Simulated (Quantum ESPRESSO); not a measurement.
# Bands by layer and vacuum level of the (311) face of fcc Al (9-atom slab), part 3 of 3

Aim: the bands that angle-resolved photoemission would see on the (311) face of fcc Al (9-atom slab), and the vacuum level.

Quantum ESPRESSO 7.5; DFT, PBEsol, plane waves, ultrasoft GBRV pseudopotentials, scalar-relativistic.

So far. Step 9 (Maps in the surface zone): In the map at +0.00 eV the intensity peaks 1.65 Å⁻¹ from the map's centre (the map runs past the first zone), and 33 % of the points pass 30 % of that peak; the grid step of 0.23 Å⁻¹ is coarse against sharp contours. Step 10 (Other settings: self-consistent run: ecutrho = 480.0): Against step 4 (now other density grid), the free energy moves by -0.1 meV an atom. The total energy is settled to 1 meV an atom between these two settings.

## Step 12: Projected DOS and spectra: ecutrho = 480.0

projwfc.in reads:

```
&projwfc
  prefix = 'pes'
  outdir = './tmp'
  filpdos = 'pes'
  ngauss = 0
  degauss = 0.01102
  DeltaE = 0.05
  Emin = -29.16
  Emax = 12.84
/
```

On the command line:

```
> OMP_NUM_THREADS=1 mpirun -n 8 projwfc.x -in projwfc.in > projwfc.out
```

Wall time 2.1 s (8 MPI ranks of Arm Neoverse V2, shared host).

Numbers from this step:

```yaml
share_of_occupied_states_in_no_projected_shell: 0.015 of the occupied states in the window
dos_at_the_fermi_level: 3.862 states/eV/cell
```

The DOS has structure finer than the step of the table below, so its rows give means over 0.25 eV, whole bins alone (the curve runs from -11.2 to 1.89 eV). Peaks (eV: height): total -6.415: 2.63, -0.515: 4.43, 0.585: 4.38, 1.085: 4.39; Al 3p -0.115: 3.06, 0.585: 2.96; Al 3s -6.415: 0.946, -4.515: 1.21, -2.115: 1.09, -0.515: 1.30, 0.585: 1.18, 1.085: 1.21, 1.585: 1.33.

DOS against E, zero at the Fermi level; means over each step; values in states/eV/cell:

| E (eV) | total | Al 3p | Al 3s |
| --- | --- | --- | --- |
| -11.00 | 0.0439 | 0.00749 | 0.0362 |
| -10.75 | 0.349 | 0.0755 | 0.272 |
| -10.50 | 0.566 | 0.176 | 0.387 |
| -10.25 | 0.595 | 0.242 | 0.350 |
| -10.00 | 0.786 | 0.359 | 0.423 |
| -9.75 | 1.12 | 0.536 | 0.577 |
| -9.50 | 1.16 | 0.608 | 0.548 |
| -9.25 | 1.19 | 0.663 | 0.522 |
| -9.00 | 1.17 | 0.680 | 0.485 |
| -8.75 | 1.38 | 0.813 | 0.560 |
| -8.50 | 1.74 | 1.03 | 0.707 |
| -8.25 | 1.68 | 1.01 | 0.657 |
| -8.00 | 1.93 | 1.20 | 0.726 |
| -7.75 | 1.77 | 1.11 | 0.648 |
| -7.50 | 1.50 | 0.961 | 0.534 |
| -7.25 | 1.97 | 1.27 | 0.696 |
| -7.00 | 2.11 | 1.33 | 0.761 |
| -6.75 | 2.30 | 1.44 | 0.843 |
| -6.50 | 2.53 | 1.60 | 0.916 |
| -6.25 | 2.38 | 1.53 | 0.832 |
| -6.00 | 2.24 | 1.46 | 0.769 |
| -5.75 | 2.08 | 1.34 | 0.725 |
| -5.50 | 2.48 | 1.60 | 0.857 |
| -5.25 | 2.60 | 1.68 | 0.902 |
| -5.00 | 2.72 | 1.73 | 0.971 |
| -4.75 | 2.81 | 1.75 | 1.03 |
| -4.50 | 3.15 | 1.96 | 1.16 |
| -4.25 | 2.99 | 1.91 | 1.05 |
| -4.00 | 2.81 | 1.86 | 0.921 |
| -3.75 | 2.67 | 1.79 | 0.858 |
| -3.50 | 2.97 | 2.04 | 0.894 |
| -3.25 | 3.35 | 2.27 | 1.03 |
| -3.00 | 3.28 | 2.24 | 0.993 |
| -2.75 | 3.73 | 2.63 | 1.04 |
| -2.50 | 3.58 | 2.46 | 1.06 |
| -2.25 | 3.70 | 2.59 | 1.05 |
| -2.00 | 3.50 | 2.48 | 0.963 |
| -1.75 | 3.39 | 2.43 | 0.890 |
| -1.50 | 3.73 | 2.67 | 0.972 |
| -1.25 | 3.49 | 2.47 | 0.943 |
| -1.00 | 3.59 | 2.46 | 1.03 |
| -0.75 | 4.09 | 2.82 | 1.14 |
| -0.50 | 4.35 | 2.94 | 1.26 |
| -0.25 | 4.26 | 2.93 | 1.15 |
| 0.00 | 3.84 | 2.69 | 0.986 |
| 0.25 | 3.51 | 2.43 | 0.919 |
| 0.50 | 4.19 | 2.85 | 1.12 |
| 0.75 | 3.89 | 2.63 | 1.05 |
| 1.00 | 4.12 | 2.69 | 1.14 |
| 1.25 | 4.00 | 2.60 | 1.10 |
| 1.50 | 4.66 | 3.08 | 1.24 |
| 1.75 | 5.09 | 3.40 | 1.28 |

This run's widths, added to any smearing of the DOS itself: Gaussian 0.35 eV, Lorentzian 0.05 eV. Table of intensity by binding energy, zero at the Fermi level; values in % of the maximum within 13 eV:

| binding energy (eV) | 21.2 eV | 40.8 eV | 60 eV | 1486.7 eV | 9251.7 eV |
| --- | --- | --- | --- | --- | --- |
| -1.0 | 0.651 | 0.628 | 0.625 | 0.653 | 0.652 |
| -0.5 | 1.59 | 1.57 | 1.57 | 1.60 | 1.60 |
| 0.0 | 44.6 | 44.5 | 44.9 | 45.1 | 44.7 |
| 0.5 | 99.4 | 99.3 | 99.3 | 99.5 | 99.6 |
| 1.0 | 85.7 | 84.5 | 84.3 | 85.8 | 85.6 |
| 1.5 | 83.2 | 83.4 | 83.0 | 81.5 | 79.6 |
| 2.0 | 83.7 | 80.3 | 78.9 | 82.1 | 80.6 |
| 2.5 | 91.1 | 87.2 | 85.0 | 88.8 | 87.8 |
| 3.0 | 83.5 | 74.0 | 71.8 | 83.7 | 83.9 |
| 3.5 | 73.9 | 64.1 | 62.3 | 75.2 | 76.0 |
| 4.0 | 73.3 | 60.0 | 57.5 | 75.6 | 77.6 |
| 4.5 | 88.7 | 72.8 | 68.3 | 89.4 | 92.0 |
| 5.0 | 76.5 | 61.4 | 57.6 | 77.8 | 80.2 |
| 5.5 | 65.0 | 50.5 | 47.8 | 67.5 | 69.8 |
| 6.0 | 60.3 | 47.0 | 44.2 | 62.2 | 64.1 |
| 6.5 | 70.6 | 55.2 | 51.1 | 71.5 | 73.6 |
| 7.0 | 58.8 | 44.2 | 41.3 | 61.1 | 63.6 |
| 7.5 | 43.3 | 31.8 | 30.0 | 46.2 | 48.4 |
| 8.0 | 51.4 | 37.0 | 34.4 | 54.7 | 57.6 |
| 8.5 | 48.4 | 33.4 | 30.8 | 51.8 | 55.2 |
| 9.0 | 33.7 | 21.3 | 19.9 | 38.0 | 41.4 |
| 9.5 | 35.1 | 20.7 | 19.0 | 40.3 | 44.8 |
| 10.0 | 25.5 | 13.2 | 12.0 | 31.0 | 35.6 |
| 10.5 | 18.6 | 7.92 | 7.16 | 24.4 | 29.2 |
| 11.0 | 3.81 | 1.63 | 1.45 | 4.97 | 5.99 |

Maxima picked by a test of local sharpness, so broad peaks and shoulders can be missing; peaks within 0.45 eV of a curve's cut are left out. Valence peaks, by row:

```csv
photon energy (eV),binding energy (eV),height (% of the maximum within 13 eV),main shell,its share (%)
21.2,9.54,35.13,Al 3s,89.79
21.2,7.99,51.52,Al 3s,85.93
21.2,6.49,70.76,Al 3s,85.8
21.2,4.49,88.95,Al 3s,85.31
21.2,2.44,91.18,Al 3s,79.81
21.2,1.54,83.38,Al 3s,76.71
21.2,0.5398,100,Al 3s,77.52
40.8,7.94,37.16,Al 3s,65.81
40.8,6.49,55.34,Al 3s,67.85
40.8,4.49,73.02,Al 3s,64.15
40.8,2.39,87.86,Al 3s,52.58
40.8,1.54,83.7,Al 3p,53.7
40.8,0.5398,100,Al 3p,55.18
60,7.94,34.66,Al 3s,58.06
60,6.49,51.25,Al 3s,60.29
60,4.49,68.49,Al 3s,56.27
60,2.39,85.67,Al 3p,55.63
60,1.54,83.31,Al 3p,61.72
60,0.5398,100,Al 3p,63.12
1487,9.59,40.43,Al 3s,93
1487,7.99,54.78,Al 3s,89.58
1487,6.49,71.68,Al 3s,89.08
1487,4.49,89.59,Al 3s,89.15
1487,2.54,88.86,Al 3s,85.33
1487,1.54,81.59,Al 3s,83.42
1487,0.5398,100,Al 3s,84.79
9252,9.64,45.15,Al 3s,99.14
9252,7.99,57.75,Al 3s,98.62
9252,6.49,73.76,Al 3s,98.53
9252,4.49,92.24,Al 3s,98.56
9252,2.54,87.86,Al 3s,98.01
9252,1.54,79.61,Al 3s,97.73
9252,0.5398,100,Al 3s,97.99
```

Spectra as before, but with a recipe of its own (widths, and in some runs the light), which changes peak heights and what is resolved: Gaussian 0.35 eV, Lorentzian 0.05 eV plus 0 times the binding energy, linear light, analyser at 0°, emission 75° from the normal, Fermi edge at 77 K; some photon energies differ too.

Side by side:

```csv
quantity,this run,base run,difference
DOS at the Fermi level (states/eV/cell),3.8618,3.8607,0.00110
```

## Step 13: Outcome

| Property | Result |
| --- | --- |
| work function | 4.36 eV |

What this shows: The Fermi level of the (311) face of fcc Al (9-atom slab) lies 4.36 eV below the vacuum. No level with weight over 0.3 between −3.0 and 2.5 eV at the labelled points has over 36 % of its weight in the top region and under 6 % in the middle, the test used here for a surface state; levels near these limits can still be surface states of a thicker slab. At 21.2 eV the valence spectrum has its highest listed peaks within 10.8 eV at 0.5 eV (Al 3p), 1.5 eV (Al 3p), 2.2 eV (Al 3p) and 4.4 eV (Al 3s). At 1486.7 eV the valence spectrum has its highest listed peaks within 10.8 eV at 0.5 eV (Al 3s), 2.4 eV (Al 3s), 4.4 eV (Al 3s) and 6.3 eV (Al 3s). The shell named is the one with most of the intensity, cross sections included, not always the one with most states there. In the main run, from 1486.7 eV towards hard X-rays the Al 3s share grows by 15 points, as its cross section falls more slowly with photon energy than those of the shells it gains on. Small or evenly spaced maxima in the DOS and spectra can be ripples of the k-mesh or the slab's few quantum-well levels. The slab's own atoms span 9.6 Å, so bulk bands appear as a few quantum-well levels, and states of the two faces can mix.

[Logs are printed without paths, hosts, clocks, repeated set-up lines and the standing remarks that a program may print on its own settings, such as how far it seeks lower states.]

[Hosts, paths, dates, database ids (printed as entryN), source tags and the programs' standing remarks are cut or masked in the printed files.]

[Maps of the electrostatic potential energy from the unnamed code leave out the sawtooth potential of an applied field or a dipole correction, so their vacuum need not be flat; work functions include it.]
